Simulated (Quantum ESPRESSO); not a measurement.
# Angle-resolved view of trilayer ABC graphene, part 4 of 7

Aim: the bands that angle-resolved photoemission would see on trilayer ABC graphene, and the vacuum level.

What experiments report for this system:
- Work function, 3 ML region: 4.45 eV (threshold X-PEEM, erfc fit, Schottky corrected; furnace (CCS) grown on 6H-SiC(000-1), 3 ML region; local micron-scale region on SiC; graphene electron-doped by interface charge transfer; Schottky-corrected threshold). “Microscopic correlation between chemical and electronic states in epitaxial graphene on SiC(000-1)”, 2011, arxiv:1104.1359.

Quantum ESPRESSO 7.5; DFT, PBEsol, plane waves, ultrasoft GBRV pseudopotentials, scalar-relativistic.

So far, work function, upper face (eV): step 5 (planar potential and vacuum level) 4.34. Also gap on the k-mesh (eV): step 2 (the crystal that the slab is cut from) 0.765.

## (6) Bands by layer

The bands are solved at chosen points on the fixed potential, and their plane-wave coefficients give each state's share by layer.

bands.in reads:

```
&control
  calculation = 'bands'
  prefix = 'pes'
  outdir = './tmp'
  pseudo_dir = './pp'
  verbosity = 'high'
/
&system
  ibrav = 0
  nat = 6
  ntyp = 1
  ecutwfc = 40.0
  ecutrho = 200.0
  occupations = 'smearing'
  nbnd = 20
  smearing = 'fd'
  degauss = 0.00367
/
&electrons
  conv_thr = 6e-09
  mixing_beta = 0.3
  electron_maxstep = 120
  mixing_mode = 'local-TF'
  diago_full_acc = .true.
/
ATOMIC_SPECIES
C 12.0110 c_pbesol_v1.2.uspp.F.UPF
CELL_PARAMETERS angstrom
 2.456057480 0.000000000 0.000000000
 -1.228028740 2.127007180 0.000000000
 0.000000000 0.000000000 21.747576000
ATOMIC_POSITIONS crystal
C 0.000000000 0.000000000 0.653904770
C 0.333333330 0.666666670 0.653880400
C 0.333333330 0.666666670 0.500026090
C 0.666666670 0.333333330 0.499973910
C 0.666666670 0.333333330 0.346119600
C 0.000000000 0.000000000 0.346095230
K_POINTS crystal
48
 0.33333333 0.33333333 0.00000000 1
 0.31666667 0.31666667 0.00000000 1
 0.30000000 0.30000000 0.00000000 1
 0.28333333 0.28333333 0.00000000 1
 0.26666667 0.26666667 0.00000000 1
 0.25000000 0.25000000 0.00000000 1
 ! [... 40 more points ...]
 0.36666667 0.26666667 0.00000000 1
 0.35000000 0.30000000 0.00000000 1
```

On the command line:

```sh
> OMP_NUM_THREADS=1 mpirun -n 8 pw.x -nk 8 -in bands.in > bands.out
```

What it wrote:

```text
[banner, memory and clock lines left out]
Program PWSCF v.7.5 starts

          URL

     Atomic positions and unit cell read from directory:
     ./tmp/pes.save/

     Message from routine setup:
     using ibrav=0 with symmetry is DISCOURAGED, use correct ibrav instead

     G-vector sticks info

     bravais-lattice index     =            0
     lattice parameter (alat)  =       4.6413  a.u.
     unit-cell volume          =     766.6814 (a.u.)^3
     number of atoms/cell      =            6
     number of atomic types    =            1
     number of electrons       =        24.00
     number of Kohn-Sham states=           20
     kinetic-energy cutoff     =      40.0000  Ry
     charge density cutoff     =     200.0000  Ry
     Exchange-correlation= SLA  PW   PSX  PSC
                           (   1   4  10   8   0   0   0)

     celldm(1)=   4.641276  celldm(2)=   0.000000  celldm(3)=   0.000000
     celldm(4)=   0.000000  celldm(5)=   0.000000  celldm(6)=   0.000000

     crystal axes: (cart. coord. in units of alat)
               a(1) = (   1.000000   0.000000   0.000000 )
               a(2) = (  -0.500000   0.866025   0.000000 )
               a(3) = (   0.000000   0.000000   8.854669 )

     reciprocal axes: (cart. coord. in units 2 pi/alat)
               b(1) = (  1.000000  0.577351 -0.000000 )
               b(2) = (  0.000000  1.154701  0.000000 )
               b(3) = (  0.000000 -0.000000  0.112935 )

     PseudoPot. # 1 for C  read from file:
     ./pp/c_pbesol_v1.2.uspp.F.UPF
     Pseudo is Ultrasoft + core correction, Zval =  4.0
     Generated by new atomic code, or converted to UPF format
     Using radial grid of  721 points,  4 beta functions with:
                l(1) =   0
                l(2) =   0
                l(3) =   1
                l(4) =   1
     Q(r) pseudized with  8 coefficients,  rinner =    1.100   1.100   1.100

     atomic species   valence    mass     pseudopotential
     C                 4.00    12.01100     C ( 1.00)

     12 Sym. Ops., with inversion, found

                                    s                        frac. trans.

      isym =  1     identity

 cryst.   s( 1) = (     1          0          0      )
                  (     0          1          0      )
                  (     0          0          1      )

 cart.    s( 1) = (  1.0000000 -0.0000000  0.0000000 )
                  (  0.0000000  1.0000000  0.0000000 )
                  (  0.0000000  0.0000000  1.0000000 )

      isym =  2     180 deg rotation - cart. axis [1,0,0]

 cryst.   s( 2) = (     1          0          0      )
                  (    -1         -1          0      )
                  (     0          0         -1      )

 cart.    s( 2) = (  1.0000000  0.0000000  0.0000000 )
                  (  0.0000000 -1.0000000  0.0000000 )
                  (  0.0000000  0.0000000 -1.0000000 )

      isym =  3     120 deg rotation - cryst. axis [0,0,1]

 cryst.   s( 3) = (     0          1          0      )
                  (    -1         -1          0      )
                  (     0          0          1      )

 cart.    s( 3) = ( -0.5000000 -0.8660258  0.0000000 )
                  (  0.8660250 -0.5000000  0.0000000 )
                  (  0.0000000  0.0000000  1.0000000 )

      isym =  4     120 deg rotation - cryst. axis [0,0,-1]

 cryst.   s( 4) = (    -1         -1          0      )
                  (     1          0          0      )
                  (     0          0          1      )

 cart.    s( 4) = ( -0.5000000  0.8660258  0.0000000 )
                  ( -0.8660250 -0.5000000  0.0000000 )
                  (  0.0000000  0.0000000  1.0000000 )

      isym =  5     180 deg rotation - cryst. axis [0,1,0]

 cryst.   s( 5) = (    -1         -1          0      )
[...]
cart.    s( 5) = ( -0.5000000 -0.8660258  0.0000000 )
[...]
isym =  6     180 deg rotation - cryst. axis [1,1,0]

 cryst.   s( 6) = (     0          1          0      )
[...]
cart.    s( 6) = ( -0.5000000  0.8660258  0.0000000 )
[...]
isym =  7     inversion

 cryst.   s( 7) = (    -1          0          0      )
[...]
cart.    s( 7) = ( -1.0000000  0.0000000  0.0000000 )
[...]
isym =  8     inv. 180 deg rotation - cart. axis [1,0,0]

 cryst.   s( 8) = (    -1          0          0      )
[...]
cart.    s( 8) = ( -1.0000000 -0.0000000  0.0000000 )
[...]
isym =  9     inv. 120 deg rotation - cryst. axis [0,0,1]

 cryst.   s( 9) = (     0         -1          0      )
[...]
cart.    s( 9) = (  0.5000000  0.8660258  0.0000000 )
[...]
isym = 10     inv. 120 deg rotation - cryst. axis [0,0,-1]

 cryst.   s(10) = (     1          1          0      )
[...]
cart.    s(10) = (  0.5000000 -0.8660258  0.0000000 )
[...]
isym = 11     inv. 180 deg rotation - cryst. axis [0,1,0]

 cryst.   s(11) = (     1          1          0      )
                  (     0         -1          0      )
                  (     0          0          1      )

 cart.    s(11) = (  0.5000000  0.8660258  0.0000000 )
                  (  0.8660250 -0.5000000  0.0000000 )
                  (  0.0000000  0.0000000  1.0000000 )

      isym = 12     inv. 180 deg rotation - cryst. axis [1,1,0]

 cryst.   s(12) = (     0         -1          0      )
                  (    -1          0          0      )
                  (     0          0          1      )

 cart.    s(12) = (  0.5000000 -0.8660258  0.0000000 )
                  ( -0.8660250 -0.5000000  0.0000000 )
                  (  0.0000000  0.0000000  1.0000000 )

   Cartesian axes

     site n.     atom                  positions (alat units)
         1        C      tau(   1) = (   0.0000000   0.0000000   5.7901103  )
         2        C      tau(   2) = (  -0.0000000   0.5773500   5.7898945  )
         3        C      tau(   3) = (  -0.0000000   0.5773500   4.4275655  )
         4        C      tau(   4) = (   0.5000000   0.2886750   4.4271035  )
         5        C      tau(   5) = (   0.5000000   0.2886750   3.0647745  )
         6        C      tau(   6) = (   0.0000000   0.0000000   3.0645587  )

   Crystallographic axes

     site n.     atom                  positions (cryst. coord.)
         1        C      tau(   1) = (  0.0000000  0.0000000  0.6539048  )
         2        C      tau(   2) = (  0.3333333  0.6666667  0.6538804  )
         3        C      tau(   3) = (  0.3333333  0.6666667  0.5000261  )
         4        C      tau(   4) = (  0.6666667  0.3333333  0.4999739  )
[...]
k(    3) = (   0.3000000   0.5196155   0.0000000), wk =   0.0416667
        k(    4) = (   0.2833333   0.4907480   0.0000000), wk =   0.0416667
        k(    5) = (   0.2666667   0.4618804   0.0000000), wk =   0.0416667
        k(    6) = (   0.2500000   0.4330129   0.0000000), wk =   0.0416667
        k(    7) = (   0.2333333   0.4041454   0.0000000), wk =   0.0416667
        k(    8) = (   0.2166667   0.3752779   0.0000000), wk =   0.0416667
        k(    9) = (   0.2000000   0.3464103   0.0000000), wk =   0.0416667
        k(   10) = (   0.1833333   0.3175428   0.0000000), wk =   0.0416667
        k(   11) = (   0.1666667   0.2886753   0.0000000), wk =   0.0416667
        k(   12) = (   0.1500000   0.2598077   0.0000000), wk =   0.0416667
        k(   13) = (   0.1333333   0.2309402   0.0000000), wk =   0.0416667
        k(   14) = (   0.1166667   0.2020727   0.0000000), wk =   0.0416667
        k(   15) = (   0.1000000   0.1732052   0.0000000), wk =   0.0416667
        k(   16) = (   0.0833333   0.1443376   0.0000000), wk =   0.0416667
[...]
cryst. coord.
[...]
k(   41) = (   0.4666667   0.0666667   0.0000000), wk =   0.0416667
        k(   42) = (   0.4500000   0.1000000   0.0000000), wk =   0.0416667
        k(   43) = (   0.4333333   0.1333333   0.0000000), wk =   0.0416667
        k(   44) = (   0.4166667   0.1666667   0.0000000), wk =   0.0416667
        k(   45) = (   0.4000000   0.2000000   0.0000000), wk =   0.0416667
        k(   46) = (   0.3833333   0.2333333   0.0000000), wk =   0.0416667
        k(   47) = (   0.3666667   0.2666667   0.0000000), wk =   0.0416667
        k(   48) = (   0.3500000   0.3000000   0.0000000), wk =   0.0416667

     Dense  grid:    36713 G-vectors     FFT dimensions: (  24,  24, 192)

     Smooth grid:    26313 G-vectors     FFT dimensions: (  20,  20, 180)

     Dynamical RAM for                 wfc:       1.00 MB

     Dynamical RAM for     wfc (w. buffer):       1.00 MB

     Dynamical RAM for           str. fact:       0.56 MB

     Dynamical RAM for           local pot:       0.00 MB

     Dynamical RAM for          nlocal pot:       2.40 MB

     Dynamical RAM for                qrad:       0.32 MB

     Dynamical RAM for          rho,v,vnew:       4.21 MB

     Dynamical RAM for           G-vectors:       2.30 MB

     Dynamical RAM for          h,s,v(r/c):       0.07 MB

     Dynamical RAM for          <psi|beta>:       0.01 MB

     Dynamical RAM for                 psi:       2.00 MB

     Dynamical RAM for                hpsi:       2.00 MB

     Dynamical RAM for                spsi:       2.00 MB

     Dynamical RAM for      wfcinit/wfcrot:       2.01 MB

     Dynamical RAM for           addusdens:       3.92 MB

     The potential is recalculated from file :
     ./tmp/pes.save/charge-density

     negative rho (up, down):  1.279E-04 0.000E+00
     Starting wfcs are   24 randomized atomic wfcs

     Band Structure Calculation
     Davidson diagonalization with overlap

     Computing kpt #:     1  of     6 on this pool

     Computing kpt #:     2  of     6 on this pool

     Computing kpt #:     3  of     6 on this pool

     Computing kpt #:     4  of     6 on this pool

     Computing kpt #:     5  of     6 on this pool

     Computing kpt #:     6  of     6 on this pool

     ethr =  2.50E-11,  avg # of iterations = 70.7

     End of band structure calculation

          k = 0.3333 0.5774 0.0000 (  3213 PWs)   bands (ev):

   -11.6704 -11.6703 -11.6195 -11.6182 -11.5717 -11.5717  -9.7418  -9.7418
    -9.7410   0.5727   0.5727   0.9113   0.9298   1.2675   1.2675  11.2689
    11.3602  11.3602  13.6009  13.6454

          k = 0.3167 0.5485 0.0000 (  3223 PWs)   bands (ev):

   -12.1082 -12.0540 -11.9988 -11.3033 -11.2700 -11.2363  -9.6331  -9.6182
    -9.6041   0.0868   0.3850   0.7103   1.1956   1.4574   1.6680  11.3089
    11.3823  11.4300  13.2262  13.6940

          k = 0.3000 0.5196 0.0000 (  3237 PWs)   bands (ev):

   -12.6629 -12.5980 -12.5321 -10.9201 -10.8884 -10.8556  -9.3538  -9.3331
    -9.3139  -0.5066  -0.1287   0.2608   1.7114   1.9554   2.1834  11.4031
    11.4548  11.5783  12.5864  13.5272

          k = 0.2833 0.4907 0.0000 (  3243 PWs)   bands (ev):

   -13.2460 -13.1745 -13.1017 -10.5049 -10.4747 -10.4432  -8.9858  -8.9635
    -8.9427  -1.1262  -0.6929  -0.2435   2.2824   2.5172   2.7459  11.4329
    11.4940  11.7540  11.8610  12.9554

          k = 0.2667 0.4619 0.0000 (  3243 PWs)   bands (ev):

   -13.8262 -13.7495 -13.6716 -10.0587 -10.0300  -9.9999  -8.5640  -8.5416
    -8.5207  -1.7529  -1.2754  -0.7741   2.8951   3.1227   3.3479  11.0423
    11.1325  11.4618  11.9037  12.4004

          k = 0.2500 0.4330 0.0000 (  3265 PWs)   bands (ev):

   -14.3891 -14.3082 -14.2259  -9.5826  -9.5554  -9.5269  -8.1044  -8.0828
    -8.0624  -2.3736  -1.8601  -1.3147   3.5449   3.7657   3.9852  10.2959
    10.5306  11.0893  11.7306  11.9369

          k = 0.2333 0.4041 0.0000 (  3289 PWs)   bands (ev):

   -14.9274 -14.8427 -14.7565  -9.0777  -9.0520  -9.0250  -7.6162  -7.5958
    -7.5763  -2.9784  -2.4352  -1.8527   4.2277   4.4416   4.6540   9.5687
     9.8495  10.4858  11.1654  11.6507

          k = 0.2167 0.3753 0.0000 (  3291 PWs)   bands (ev):

   -15.4366 -15.3484 -15.2587  -8.5455  -8.5214  -8.4960  -7.1065  -7.0874
    -7.0690  -3.5598  -2.9919  -2.3781   4.9396   5.1460   5.3501   8.8782
     9.1743   9.8231  10.6118  11.1009

          k = 0.2000 0.3464 0.0000 (  3287 PWs)   bands (ev):

[...]
8.5312   9.1794  10.0610  10.5005

          k = 0.1833 0.3175 0.0000 (  3285 PWs)   bands (ev):

[...]
7.9305   8.5760   9.5294   9.9192

          k = 0.1667 0.2887 0.0000 (  3275 PWs)   bands (ev):

[...]
7.5451   8.0201   9.0296   9.3765

          k = 0.1500 0.2598 0.0000 (  3283 PWs)   bands (ev):

[...]
8.1290   8.2842   8.5707   8.8798

          k = 0.1333 0.2309 0.0000 (  3289 PWs)   bands (ev):

[...]
8.4318   8.7111   8.8739   9.0137

          k = 0.1167 0.2021 0.0000 (  3287 PWs)   bands (ev):

[...]
8.0355   9.4324   9.5935   9.6811

          k = 0.1000 0.1732 0.0000 (  3285 PWs)   bands (ev):

[...]
7.6910   9.6947   9.6999   9.8603

          k = 0.0833 0.1443 0.0000 (  3299 PWs)   bands (ev):

[...]
7.3991   9.4838   9.5020   9.6823

[...]
k = 0.4667 0.3464 0.0000 (  3266 PWs)   bands (ev):

[...]
8.8815   9.0343  12.2453  12.2526

          k = 0.4500 0.3753 0.0000 (  3272 PWs)   bands (ev):

[...]
9.4300   9.5924  12.3336  12.3420

          k = 0.4333 0.4041 0.0000 (  3252 PWs)   bands (ev):

[...]
10.1361  10.3175  12.3891  12.4662

          k = 0.4167 0.4330 0.0000 (  3242 PWs)   bands (ev):

[...]
10.9440  11.1651  12.2733  12.5466

          k = 0.4000 0.4619 0.0000 (  3254 PWs)   bands (ev):

   -12.7337 -12.6963 -12.6557 -11.8092 -11.7805 -11.7574  -7.9830  -7.9453
    -7.9062  -0.8746  -0.6393  -0.3626   2.1584   2.2929   2.3120  11.5437
    11.6765  12.0256  12.0522  12.3681

          k = 0.3833 0.4907 0.0000 (  3232 PWs)   bands (ev):

   -12.5143 -12.4777 -12.4380 -11.6307 -11.6064 -11.5875  -8.6084  -8.5693
    -8.5288  -0.5632  -0.3324  -0.0563   1.9976   2.0486   2.0798  11.6486
    11.7870  11.8210  12.5743  12.9051

          k = 0.3667 0.5196 0.0000 (  3224 PWs)   bands (ev):

   -12.2615 -12.2260 -12.1872 -11.4734 -11.4579 -11.4480  -9.1826  -9.1470
    -9.1098  -0.2073   0.0157   0.2927   1.6553   1.7970   1.8253  11.4429
    11.5675  11.5845  13.2217  13.2970

          k = 0.3500 0.5485 0.0000 (  3226 PWs)   bands (ev):

   -11.9759 -11.9419 -11.9037 -11.4282 -11.4180 -11.4141  -9.6051  -9.5835
    -9.5600   0.1879   0.3905   0.6737   1.2270   1.4562   1.5550  11.3118
    11.4034  11.4251  13.4689  13.5026

     XML data file, pseudopotentials, collected wavefunctions

                                        0.00s GPU  (     455 calls)
```

Wall time 6.5 s (8 MPI ranks of Arm Neoverse V2, shared host); 51 s of CPU time.

A(k,E), total over k along the path and E. Zero: Fermi level.

Ten even steps from '0' (0.00 eV⁻¹) to '9' (5.52 eV⁻¹), each cell a mean:
```
000210000012321000001200000000
000300000000000000000300000000
002200000000000000000231000000
003000000000000000000034432000
022000000000000000000013345410
230000000000000000000000001251
510000000000000000000000000026
610000000000000000000000000016
330000000000000000000000000133
031000000000000000000000001330
013000000000000000000001124300
002100000000110000000024442000
001210000015961000000233210000
000220000169698200001220000000
000121000571116620012200000000
000022103620002452022100000000
000002225400000325522000000000
000001364100000143662000000000
000000466100000053345321000000
000001572210001225201456400000
000003342212222224100001330000
000003312222122222200000031000
```
Columns: k along the path (Å⁻¹) from 0 to 4.04; rows upwards: E (eV) from -7.7 to 3.7.

A(k,E), top over k along the path and E. Zero: Fermi level.

Ten even steps from '0' (0.00 eV⁻¹) to '9' (1.84 eV⁻¹), each cell a mean:
```
000210000013331000001200000000
000300000000000000000300000000
002100000000000000000130000000
003000000000000000000034432000
022000000000000000000013345410
230000000000000000000000001251
510000000000000000000000000026
610000000000000000000000000016
330000000000000000000000000143
031000000000000000000000001430
013000000000000000000001124300
002100000000110000000024442000
001300000015961000000133210000
000220000169698200001310000000
000131000571116620002200000000
000012003620002452023100000000
000002225400000325432000000000
000001364100000142761000000000
000000565100000043345321000000
000000573210001136201456400000
000003342211111234100001330000
000003311232223212200000031000
```
Columns: k along the path (Å⁻¹) from 0 to 4.04; rows upwards: E (eV) from -7.7 to 3.7.

A(k,E), middle over k along the path and E. Zero: Fermi level.

Values in eV⁻¹, 12 rows by 16 columns, each cell a mean:
```
0.01 0.15 0.13 0.00 0.00 0.01 0.01 0.01 0.00 0.00 0.03 0.25 0.03 0.02 0.01 0.01
0.03 0.32 0.01 0.00 0.00 0.00 0.01 0.00 0.00 0.00 0.00 0.22 0.29 0.21 0.07 0.03
0.21 0.18 0.00 0.00 0.00 0.01 0.01 0.01 0.00 0.00 0.00 0.05 0.30 0.39 0.53 0.19
0.54 0.03 0.00 0.00 0.00 0.01 0.01 0.01 0.01 0.00 0.00 0.01 0.03 0.04 0.09 0.60
0.50 0.05 0.01 0.00 0.01 0.01 0.02 0.02 0.01 0.01 0.01 0.01 0.02 0.03 0.12 0.55
0.16 0.22 0.01 0.01 0.01 0.03 0.06 0.04 0.02 0.01 0.01 0.03 0.10 0.21 0.44 0.15
0.03 0.26 0.09 0.01 0.02 0.13 0.65 0.31 0.05 0.02 0.02 0.20 0.46 0.40 0.13 0.02
0.01 0.12 0.23 0.03 0.09 1.02 1.10 1.29 0.45 0.05 0.12 0.29 0.11 0.05 0.02 0.01
0.01 0.02 0.21 0.20 0.60 0.64 0.08 0.24 0.85 0.48 0.29 0.16 0.03 0.02 0.01 0.01
0.00 0.01 0.11 0.45 0.90 0.11 0.03 0.05 0.45 0.73 0.76 0.15 0.07 0.03 0.00 0.00
0.00 0.00 0.05 0.77 0.60 0.23 0.10 0.15 0.41 0.54 0.38 0.73 0.74 0.26 0.00 0.00
0.00 0.00 0.30 0.66 0.27 0.14 0.23 0.18 0.20 0.47 0.04 0.07 0.11 0.53 0.02 0.00
```
Columns: k along the path (Å⁻¹) from 0 to 4.04; rows upwards: E (eV) from -7.7 to 3.7.

Peaks of A(k,E) at the labelled points: for each region the eleven nearest the zero at most, each over 6 % of that point's highest, and the highest may be left out; weight and spread sum the levels within three half widths or 0.3 eV, so near peaks share levels. Peaks of the spectral function:

```tsv
point	weight on	E (eV)	A (1/eV)	weight near the peak	rms spread of levels (eV)
K	total	-0.32	4.281	4	0.174
K	total	0	4.761	6	0.284
K	total	0.32	4.283	4	0.174
K	top	0	1.978	2.01	0.247
K	middle	-0.34	1.319	0.771	0.02
K	middle	0.34	1.336	0.782	0.02
Γ	total	-6.98	1.722	1	0
Γ	total	-2.98	9.538	6	0.005
Γ	total	3.54	2.183	2	0.141
Γ	top	-6.98	0.473	0.259	0
Γ	top	-2.98	3.181	2	0.005
Γ	middle	-6.98	0.544	0.337	0
Γ	middle	-2.98	3.077	1.938	0.006
M	total	-6.4	4.75	3	0.017
M	total	-2.44	2.795	3	0.214
M	total	1.46	2.295	3	0.219
M	total	1.78	2.85	3	0.219
M	top	-6.4	1.586	1	0.014
M	top	-2.42	1.085	1.002	0.188
M	top	1.76	1.084	1.003	0.195
M	middle	-6.4	1.518	0.962	0.02
M	middle	-2.66	0.648	0.675	0.26
M	middle	-2.16	0.573	0.675	0.26
M	middle	1.42	0.516	0.655	0.26
M	middle	1.94	0.655	0.655	0.26
```

States with weight above 0.08 nearest the zero at K of the zone, within the window kept, -8.0 to 3.9 eV (levels that the program groups as degenerate share a row):

```tsv
E (eV)	weight, total	weight, top	weight, middle
-0.35	2.00	0.50	0.77
-0.01	1.00	0.49	0.00
0.01	1.00	0.50	0.00
0.35	2.00	0.52	0.78
```

States with weight above 0.08 nearest the zero at Γ of the zone, within the window kept, -8.0 to 3.9 eV (levels that the program groups as degenerate share a row):

```tsv
E (eV)	weight, total	weight, top	weight, middle
-7.73	1.00	0.49	0.00
-6.98	1.00	0.26	0.34
-2.98	2.00	0.56	0.86
-2.97	2.00	1.00	0.00
-2.97	2.00	0.44	1.08
3.50	1.00	0.35	0.01
3.78	1.00	0.40	0.01
```

States with weight above 0.08 nearest the zero at M of the zone, within the window kept, -8.0 to 3.9 eV (levels that the program groups as degenerate share a row):

```tsv
E (eV)	weight, total	weight, top	weight, middle
-6.43	1.00	0.26	0.47
-6.41	1.00	0.50	0.00
-6.39	1.00	0.24	0.50
-2.67	1.00	0.23	0.36
-2.42	1.00	0.49	0.01
-2.14	1.00	0.28	0.31
1.41	1.00	0.28	0.27
1.74	1.00	0.49	0.02
1.95	1.00	0.23	0.37
```

(Continued in part 5 of 7.)

[Logs are printed without paths, hosts, clocks, repeated set-up lines and the standing remarks that a program may print on its own settings, such as how far it seeks lower states.]

[Hosts, paths, dates, database ids (printed as entryN), source tags and the programs' standing remarks are cut or masked in the printed files.]

[Maps of the electrostatic potential energy from the unnamed code leave out the sawtooth potential of an applied field or a dipole correction, so their vacuum need not be flat; work functions include it.]
